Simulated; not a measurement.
Entries from a set of simulations; values are calculated unless marked as measured.

```
Te2Mo (P6_3/mmc): band gap by G0W0 on HSE06
1.0
     3.51820    0.00000    0.00000
    -1.75910    3.04685    0.00000
     0.00000    0.00000   13.97360
Te Mo
4 2
Direct
  0.33333 0.66667 0.62100
  0.66667 0.33333 0.12100
  0.33333 0.66667 0.87900
  0.66667 0.33333 0.37900
  0.33333 0.66667 0.25000
  0.66667 0.33333 0.75000
# method: G0W0 on HSE06, plane waves, PAW (and 1 further level or step)
# program: unnamed code
# settings of one run: cutoff 420 eV, 6×6×2 k-mesh, default PAW, empty bands 962, screening cutoff 200 eV, screening contour deformation, QP bands (v2, c2)
# cost: 2 runs, 3.8 min in all on 1 × NVIDIA H100 80GB HBM3 (shared by 3 runs) with 3 threads of AMD EPYC 7R13 (Zen 3), shared host (the runs of this entry)
# notes: In doubt: masses and optical values from hybrid runs of this build are listed as unsure (in some of the runs), which bears on the screening that GW takes from such a start. The cell and positions come from the Crystallography Open Database and are kept as given unless a step says otherwise. Limits: no spin-orbit coupling. Bands and cutoff are finite, so the gap is not at the basis limit. The miss can reach some tenths of an eV and take either sign; the mesh is an error of its own. The calculation has static nuclei and no excitons; a measured gap holds zero-point and thermal motion, which mostly lowers it. [rest of the remark cut]
# HSE06 gap: 1.11 eV, indirect
# G0W0 gap on the mesh: 1.19 eV, from k = Γ to k = (0.167, 0.167, 0.000)
# GW settings: 6×6×2 mesh, 962 empty bands, screening to 200 eV
# known limits: not at the basis limit; no spin-orbit coupling
```

[Paths, hosts, dates, memory and timing lines, banners, echoed tables and standing remarks are left out of the program output.]

[Logs are printed without paths, hosts, clocks, repeated set-up lines and the standing remarks that a program may print on its own settings, such as how far it seeks lower states.]

[Runs of the session that timed out or met a known fault of the program may be left out.]

[Cells called generated may have been cut or substituted from an entry of the Crystallography Open Database or the Materials Project.]

[Hosts, paths, dates, database ids (printed as entryN), source tags and the programs' standing remarks are cut or masked in the printed files.]
